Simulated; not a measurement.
**The complex V_Na-H in NaCl (Fm-3m) at charge 0**

One charge state (0) of a complex in NaCl (Fm-3m), run in a cell of 24 host atoms with 1 Na taken out and 1 H put in.

Calculated with an electronic-structure code; plane-wave PAW DFT, PBEsol; relaxation and single points of a defect supercell.

Most raw output is cut from this account.

### 1. The structure

The cell holds 24 atoms: 11 Na, 12 Cl and 1 H. Its edges and angles: a = 7.922 Å, b = 7.922 Å, c = 11.883 Å, α = 60.0°, β = 60.0°, γ = 60.0°. It derives from NaCl (space group Fm-3m). Nearest the centre at fractional (0.500, 0.500, 0.667): H24 at 1.30 Å, Cl6 at 2.80 Å, Cl16 at 2.80 Å, Cl10 at 2.80 Å, Cl22 at 2.80 Å, Cl18 at 2.80 Å, Cl12 at 2.80 Å, Na19 at 3.96 Å.

Known beforehand: the electronic dielectric constant, 2.56, and the static one, 6.02, from a response run on this crystal (DFPT, PBEsol) at that run's own cell.

The cell's shortest repeat is 7.9 Å.

### 2. Relaxing the atoms, PBEsol

Each atom starts 0.08 Å or so off its site in a random direction. Forces are taken on a 2×2×2 shifted mesh.

q0.relax/input.yaml reads:

```yaml
crystal:
  lattice:
    - [0.0, 5.60192127, 5.60192127]
    - [5.60192127, 0.0, 5.60192127]
    - [8.4028819, 8.4028819, 0.0]
  atoms:
    - { symbol: Na, position: [0.0, 0.0, 0.0] }
    - { symbol: Cl, position: [0.25, 0.25, 0.16666667] }
    - { symbol: Na, position: [0.0, 0.0, 0.33333333] }
    - { symbol: Cl, position: [0.25, 0.25, 0.5] }
    - { symbol: Na, position: [0.0, 0.0, 0.66666667] }
    - { symbol: Cl, position: [0.25, 0.25, 0.83333333] }
    - { symbol: Na, position: [0.0, 0.5, 0.0] }
    - { symbol: Cl, position: [0.25, 0.75, 0.16666667] }
    - { symbol: Na, position: [0.0, 0.5, 0.33333333] }
    - { symbol: Cl, position: [0.25, 0.75, 0.5] }
    - { symbol: Na, position: [0.0, 0.5, 0.66666667] }
    - { symbol: Cl, position: [0.25, 0.75, 0.83333333] }
    - { symbol: Na, position: [0.5, 0.0, 0.0] }
    - { symbol: Cl, position: [0.75, 0.25, 0.16666667] }
    - { symbol: Na, position: [0.5, 0.0, 0.33333333] }
    - { symbol: Cl, position: [0.75, 0.25, 0.5] }
    - { symbol: Na, position: [0.5, 0.0, 0.66666667] }
    - { symbol: Cl, position: [0.75, 0.25, 0.83333333] }
    - { symbol: Na, position: [0.5, 0.5, 0.0] }
    - { symbol: Cl, position: [0.75, 0.75, 0.16666667] }
    - { symbol: Na, position: [0.5, 0.5, 0.33333333] }
    - { symbol: Cl, position: [0.75, 0.75, 0.5] }
    - { symbol: Cl, position: [0.75, 0.75, 0.83333333] }
    - { symbol: H, position: [0.615787, 0.384213, 0.589475] }
  host:
    repeats: [2, 2, 3]
    atoms:
      - { symbol: Na, position: [0.0, 0.0, 0.0] }
      - { symbol: Cl, position: [0.5, 0.5, 0.5] }
basis:
  ecutwfc: 420
  xc_grid: 2
hamiltonian:
  xc: pbesol
  pseudopotentials: { kind: paw, paw: { folder: soft_1 }, xc_functional: pbe }
kpoints:
  mp_grid: { grid: [2, 2, 2], shift: [0.5, 0.5, 0.5] }
scf:
  occupations: { method: fixed }
  max_iter: 100
output:
  forces: true
  charged_corrections:
    epsilon: 2.56
    static_epsilon: 6.02
    defect_position: [0.5, 0.5, 0.666667]
relax:
  f_tol: 0.03
  max_steps: 80
  random_displacement: { amplitude: 0.08, seed: 9814 }
checkpoint:
  write: "../q0.relax.run"
  compress: false
  write_wavefunctions: true
  write_every: 100000
```

Command:

```
> dft run input.yaml --threads 4 --pin off --max-ram 15073MiB --backend cpu --events-out ev --progress --plain --runs-dir out
```

Wall time 2 min (4 threads of Arm Neoverse N1, shared host); peak memory 1.4 GiB.

Step by step:

```csv
step,energy less that of the first step (eV),largest force component (eV/Å)
1,0.0000,2.6805
2,-0.7509,1.6482
3,-0.8772,0.6214
4,-0.8938,0.5085
5,-0.9147,0.3628
6,-0.9515,0.1239
7,-1.0011,0.1800
8,-1.0519,0.2812
9,-1.0853,0.2534
10,-1.0997,0.1734
11,-1.1001,0.1873
12,-1.1043,0.0195
13,-1.1043,0.0196
```

The atoms that moved most (Å, from the sites as typed, ahead of the random displacement, the mean shift of all atoms taken out):

```csv
atom,dx,dy,dz,length
H24,0.095,0.002,-1.153,1.157
Cl6,-0.206,0.005,0.405,0.454
Cl16,0.399,-0.001,-0.171,0.434
Na17,-0.254,0.002,-0.206,0.327
Cl22,-0.074,-0.050,0.180,0.201
Cl18,-0.008,0.168,0.100,0.196
Cl10,0.058,-0.167,0.038,0.181
Na13,-0.028,0.061,0.149,0.163
```

Final coordinates:

```xyz
24
Lattice="0.0000 5.6019 5.6019 5.6019 0.0000 5.6019 8.4029 8.4029 0.0000" Properties=species:S:1:pos:R:3 pbc="T T T"
Na    0.0201    0.0296   -0.0404
Cl    2.8220    2.7713    2.8341
Na    2.7105    2.7517    0.0694
Cl    5.5884    5.5786    2.8378
Na    5.6134    5.7003    0.0265
Cl    8.2040    8.3980    3.2089
Na    2.8377   -0.0211    2.8883
Cl    5.5563    2.7645    5.7425
Na    5.6339    2.8003    2.9318
Cl    8.4679    5.4254    5.6433
Na    8.3814    5.4865    2.8633
Cl   11.3256    8.4361    5.5823
Na   -0.0209    2.8521    2.9529
Cl    2.8278    5.6049    5.6948
Na    2.8029    5.6109    2.7881
Cl    6.0077    8.3924    5.4341
Na    5.3547    8.3953    2.5975
Cl    8.4020   11.3623    5.7053
Na    2.7380    2.7728    5.6509
Cl    5.6205    5.6364    8.3856
Na    5.6987    5.5329    5.6235
Cl    8.3358    8.3435    8.5858
Cl   11.1813   11.1968    8.4476
H     7.2081    8.3950    4.4519
```

The largest force component ends at 0.0196 eV/Å, within the tolerance of 0.03 eV/Å. The energy fell by 1.10 eV, counted from the randomly displaced start.

Neighbours of the ideal centre at the end:

```csv
atom,distance (Å)
H24,1.658
Cl16,2.401
Cl6,2.401
Cl12,2.923
Cl18,2.961
Cl10,2.978
Cl22,2.985
Na17,3.643
```

Neighbours of the added atoms: H24: Cl16 1.55, Cl6 1.59, Na17 2.62 Å.

Among the atoms that came to bonding distance: Cl6–H24 1.59 Å (from 3.09).

### 3. Single point

This run also reports how far each state near the gap is spread.

q0.point/input.yaml reads:

```yaml
crystal:
  checkpoint: "../q0.relax.run"
  host: checkpoint
basis:
  ecutwfc: 420
  xc_grid: 2
hamiltonian:
  xc: pbesol
  pseudopotentials: { kind: paw, paw: { folder: soft_1 }, xc_functional: pbe }
kpoints:
  mp_grid: { grid: [2, 2, 2], shift: [0.5, 0.5, 0.5] }
scf:
  occupations: { method: fixed }
  max_iter: 100
output:
  forces: true
  eigenvalues: true
  charged_corrections:
    epsilon: 2.56
    static_epsilon: 6.02
    defect_position: [0.5, 0.5, 0.666667]
  eigenstates: { localisation: true }
  populations: true
  band_densities: [{ bands: [v1, v1] }, { bands: [c1, c1] }]
  write_density: true
  write_potential: true
  volumetric_format: npy
checkpoint:
  read: "../q0.relax.run"
  write: "../q0.point.run"
  compress: false
  write_wavefunctions: false
  write_every: 100000
```

Elapsed: 12 s, on 4 threads; peak memory 1.3 GiB.

From eigenstates.tsv, first k-point; energies on the run's zero. The participation number counts the atoms that a state is spread over, of 24; bands count from 0.

```csv
spin,band,energy (eV),occupation,participation,largest share on,share
both,86,0.683,2.00,6.8,Cl10,0.31
both,87,0.715,2.00,8.1,Cl22,0.21
both,88,0.746,2.00,7.4,Cl18,0.23
both,89,0.903,2.00,4.6,Cl10,0.33
both,90,0.941,2.00,5.3,Cl10,0.38
both,91,1.025,2.00,2.8,Cl18,0.43
both,92,6.241,0.00,21.5,Cl16,0.07
both,93,7.368,0.00,11.4,H24,0.17
both,94,8.141,0.00,21.5,Cl23,0.07
both,95,8.184,0.00,21.0,Cl20,0.07
both,96,8.280,0.00,21.8,Na21,0.08
```

Under PBEsol at the first k-point of a 2×2×2 shifted mesh, the highest filled state is spread over 3 of 24 atoms, and the lowest empty one, 5.22 eV above it, is spread over 22 of 24 atoms.

Valence electrons by atom (Löwdin), nearest atoms first, with the excess over far atoms of the same element, which can also hold differences between inequivalent host sites (the log counts sites from 0):

```csv
atom,distance from the centre (Å),electrons,excess
H24,1.66,0.779,-
Cl16,2.40,7.381,-0.269
Cl6,2.40,7.407,-0.242
Cl12,2.92,7.657,0.008
Cl18,2.96,7.660,0.011
Cl10,2.98,7.661,0.011
Cl22,2.99,7.657,0.007
Na17,3.64,8.305,-0.007
```

Smooth density of the highest filled band in the bc plane at fractional x = 0.500, through the centre, with atoms of Na and H within 0.45 Å of it.

Values in units of 1e-3 Å⁻³, 13 rows by 16 columns, each cell a mean:
```
0.0 0.0 0.2 0.6 1.3 1.6 0.9 0.3 0.5 0.2 0.1 0.0 0.1 0.1 0.0 0.0
0.0 0.1 0.1 0.5 1.5 2.6 2.3 0.8 0.4 1.1 1.0 0.4 0.2 0.2 0.1 0.1
0.1 0.2 0.4 0.3 0.3 0.8 1.0 0.5 0.6 2.4 3.8 2.5 0.7 0.1 0.1 0.0
0.0 0.1 0.3 0.4 0.1 0.1 0.1 0.1 0.1 0.8 2.2 2.5 1.4 0.4 0.0 0.0
0.1 0.0 0.1 0.1 0.1 0.1 0.1 0.0 0.0 0.1 0.4 0.8 0.9 0.5 0.1 0.1
0.0 0.0 0.0 0.1 0.1 0.1 0.1 0.1 0.4 0.7 1.0 1.5 2.3 2.2 1.0 0.2
0.1 0.1 0.1 0.0 0.0 0.1 0.1 0.1 0.6 1.6 2.8 2.9 2.5 2.5 1.8 0.7
0.1 0.1 0.1 0.1 0.0 0.0 0.0 0.0 0.1 0.6 1.7 2.6 2.3 1.5 0.7 0.3
0.7 0.1 0.0 0.0 0.0 0.0 0.0 0.0 0.1 0.0 0.1 0.3 0.4 0.4 0.2 0.7
0.1 0.1 0.0 0.0 0.0 0.0 0.0 0.0 0.0 0.0 0.0 0.1 0.2 0.3 0.2 0.1
0.0 0.1 0.1 0.0 0.0 0.0 0.0 0.0 0.0 0.1 0.2 0.2 0.1 0.2 0.2 0.1
0.0 0.0 0.1 0.1 0.0 0.0 0.0 0.0 0.0 0.1 0.2 0.3 0.2 0.1 0.1 0.0
0.1 0.0 0.0 0.1 0.2 0.2 0.1 0.4 0.6 0.1 0.1 0.1 0.1 0.1 0.0 0.0
```
Columns run along b (7.9 Å), rows up along c (11.9 Å). Atoms in or near the plane, at fractional coordinates: Na at (0.01, 0.99), Na at (0.00, 0.33), Na at (0.96, 0.66), Na at (0.50, 0.99), Na at (0.52, 0.33), H at (0.29, 0.66).

Smooth density of the lowest empty band in the bc plane at fractional x = 0.500, through the centre, with atoms of Na and H within 0.45 Å of it.

Ten steps, logarithmic in the rise over the least value, from '0' (0.00 Å⁻³) to '9' (0.40 Å⁻³), each cell a mean:
```
1100111000010000000000
0000000000000000000000
0000000000000000000000
0000000000000000000000
0000000000000000000000
0000122100000000000000
0012466531000000000000
0013589853100000000001
0001368874210000000001
0000124553210000000000
0000000001000000000000
0000000000000000000000
0000000000000000000000
0000000000000000000000
0000001100000000000000
1000111100120000000001
1000111110011000000000
0000111111000000000000
0001111111100000000000
0111111110000000000000
1111111110000000000000
1111111110000000000000
0011111100000000000000
2101111100110000000001
```
Columns run along b (7.9 Å), rows up along c (11.9 Å). Atoms in or near the plane, at fractional coordinates: Na at (0.01, 0.99), Na at (0.00, 0.33), Na at (0.96, 0.66), Na at (0.50, 0.99), Na at (0.52, 0.33), H at (0.29, 0.66).

Electrostatic potential energy in the bc plane at fractional x = 0.500, through the centre, with atoms of Na and H within 0.45 Å of it. With pseudopotentials it is smooth inside the atoms' cores, unlike the true potential.

Ten even steps from '_' (-64 eV) to '@' (9 eV), each cell a mean:
```
..__++%%@@@@@@@@@@%%--__..**@@@@@@@@@@@@%%++
##**##%%@@@@@@@@@@@@%%****##@@@@@@@@@@@@@@@@
@@@@@@@@@@@@@@@@@@@@@@@@@@@@@@@@@@@@@@@@@@@@
@@@@@@@@@@@@@@@@@@@@@@@@@@@@@@@@@@@@@@@@@@@@
@@@@@@@@@@@@@@@@@@@@@@@@@@@@@@@@@@@@@@@@@@@@
@@@@@@@@@@@@@@@@@@@@@@@@@@@@@@@@@@@@@@@@@@@@
%%@@@@@@@@%%%%@@@@@@@@@@@@@@@@@@@@@@%%**==++
--%%@@@@@@##==##@@@@@@@@@@@@@@@@@@@@%%++____
__**%%@@@@%%****%%@@@@@@@@@@@@@@@@@@@@%%==__
**##%%@@@@@@@@@@@@@@@@@@@@@@@@@@@@@@@@@@%%##
@@@@@@@@@@@@@@@@@@@@@@@@@@@@@@@@@@@@@@@@@@@@
@@@@@@@@@@@@@@@@@@@@@@@@@@@@@@@@@@@@@@@@@@@@
@@@@@@@@@@@@@@@@@@@@@@@@@@@@@@@@@@@@@@@@@@@@
@@@@@@@@@@@@@@@@@@@@@@@@@@@@@@@@@@@@@@@@@@@@
**%%@@@@@@@@@@@@%%##==++%%@@@@@@@@@@@@%%++--
__--%%@@@@@@@@@@@@**____::##@@@@@@@@@@%%==__
__..**@@@@@@@@@@@@%%++..__++%%@@@@@@@@@@%%==
####%%@@@@@@@@@@@@@@@@##**##%%@@@@@@@@@@@@%%
@@@@@@@@@@@@@@@@@@@@@@@@@@@@@@@@@@@@@@@@@@@@
@@@@@@@@@@@@@@@@@@@@@@@@@@@@@@@@@@@@@@@@@@@@
@@@@@@@@@@@@@@@@@@@@@@@@@@@@@@@@@@@@@@@@@@@@
@@@@@@@@@@@@@@@@@@@@@@@@@@@@@@@@@@@@@@@@@@@@
++%%@@@@@@@@@@@@%%**++**%%@@@@@@@@@@@@%%##==
__::##@@@@@@@@@@%%++____==%%@@@@@@@@@@@@**__
```
Columns run along b (7.9 Å; values clipped at the 3rd and 97th percentile), rows up along c (11.9 Å). Atoms in or near the plane, at fractional coordinates: Na at (0.01, 0.99), Na at (0.00, 0.33), Na at (0.96, 0.66), Na at (0.50, 0.99), Na at (0.52, 0.33), H at (0.29, 0.66).

### 4. Single point

q0.s4/input.yaml reads:

```yaml
crystal:
  checkpoint: "../q0.relax.run"
  host: checkpoint
basis:
  ecutwfc: 420
  xc_grid: 2
hamiltonian:
  xc: pbesol
  pseudopotentials: { kind: paw, paw: { folder: soft_1 }, xc_functional: pbe }
kpoints:
  mp_grid: { grid: [2, 2, 2], shift: [0.5, 0.5, 0.5] }
scf:
  occupations: { method: fixed }
  max_iter: 100
  eigensolver: { kind: davidson }
output:
  forces: true
  eigenvalues: true
  charged_corrections:
    epsilon: 2.56
    static_epsilon: 6.02
    defect_position: [0.5, 0.5, 0.666667]
checkpoint:
  write: "../q0.s4.run"
  compress: false
  write_wavefunctions: false
  write_every: 100000
```

Run time: 28 s. Hardware: 4 threads; peak memory 1.4 GiB.

At this level the gap is 5.21 eV on the k-mesh of the self-consistent run, which can miss the band edges.

### 5. Single point

q0.s5/input.yaml, as its differences from q0.s4/input.yaml of step 4:

```diff
@@ -14,3 +14,3 @@
   max_iter: 100
-  eigensolver: { kind: davidson }
+  mixing: { algorithm: broyden }
 output:
@@ -23,3 +23,3 @@
 checkpoint:
-  write: "../q0.s4.run"
+  write: "../q0.s5.run"
   compress: false
```

Run time: 20 s. Hardware: 4 threads; peak memory 1.3 GiB; 78 s of CPU time.

### 6. A series in threads

q0.s0/input.yaml, as its differences from q0.s5/input.yaml of step 5:

```diff
@@ -14,3 +14,2 @@
   max_iter: 100
-  mixing: { algorithm: broyden }
 output:
@@ -23,3 +22,3 @@
 checkpoint:
-  write: "../q0.s5.run"
+  write: "../q0.s0.run"
   compress: false
```

Single points on the same structure, on Arm Neoverse N1, shared host:

```csv
setting,threads,energy less the last (eV),largest force (eV/Å),SCF cycles,time,peak memory (GiB)
1,1,0.0000,0.020,9,73 s,0.73
2,2,0.0000,0.020,9,37 s,0.92
4,4,0.0000,0.020,9,19 s,1.3
8,4,0.0000,0.020,9,19 s,1.3
```

### 7. What came out

```json
{
 "charge": "0",
 "total moment": "none, the run has no spin polarisation",
 "energy gained in the first finished relaxation of this state as set up": "1.10 eV, from the start as set up",
 "largest displacement from the places given at the start": "1.16 Å",
 "atoms nearest to the centre": "H 1.66, Cl 2.40, Cl 2.40, Cl 2.92, Cl 2.96, Cl 2.98, Cl 2.99 Å",
 "highest filled state at the first k-point": "spread over 3 of 24 atoms",
 "lowest empty state at the first k-point": "5.22 eV above it, spread over 22 of 24 atoms"
}
```

At charge 0 the cell relaxes by 1.10 eV from its start (a figure that depends in part on that start) in its first finished relaxation; after the last one (PBEsol) atoms stand up to 1.16 Å from the places given at the start; at the first k-point the highest filled state is spread over 3 of 24 atoms and the lowest empty one lies 5.22 eV above it. The energy fell by 1.104 eV from the randomly displaced start; against the sites as typed, H24 ends farthest off, by 1.16 Å, once the mean shift is taken out. What this leaves open: the images are only 7.9 Å apart; PBEsol makes the gap too small and tends to spread out bound carriers.

[Logs are printed without paths, hosts, clocks, repeated set-up lines and the standing remarks that a program may print on its own settings, such as how far it seeks lower states.]

[Hosts, paths, dates, database ids (printed as entryN), source tags and the programs' standing remarks are cut or masked in the printed files.]

[A defect's name tells the site on which it was built; relaxed atoms can leave that site.]

[For some hosts the program warned that the k-mesh of the response run may be too coarse for force constants and the static dielectric constant; such warnings are not shown here.]
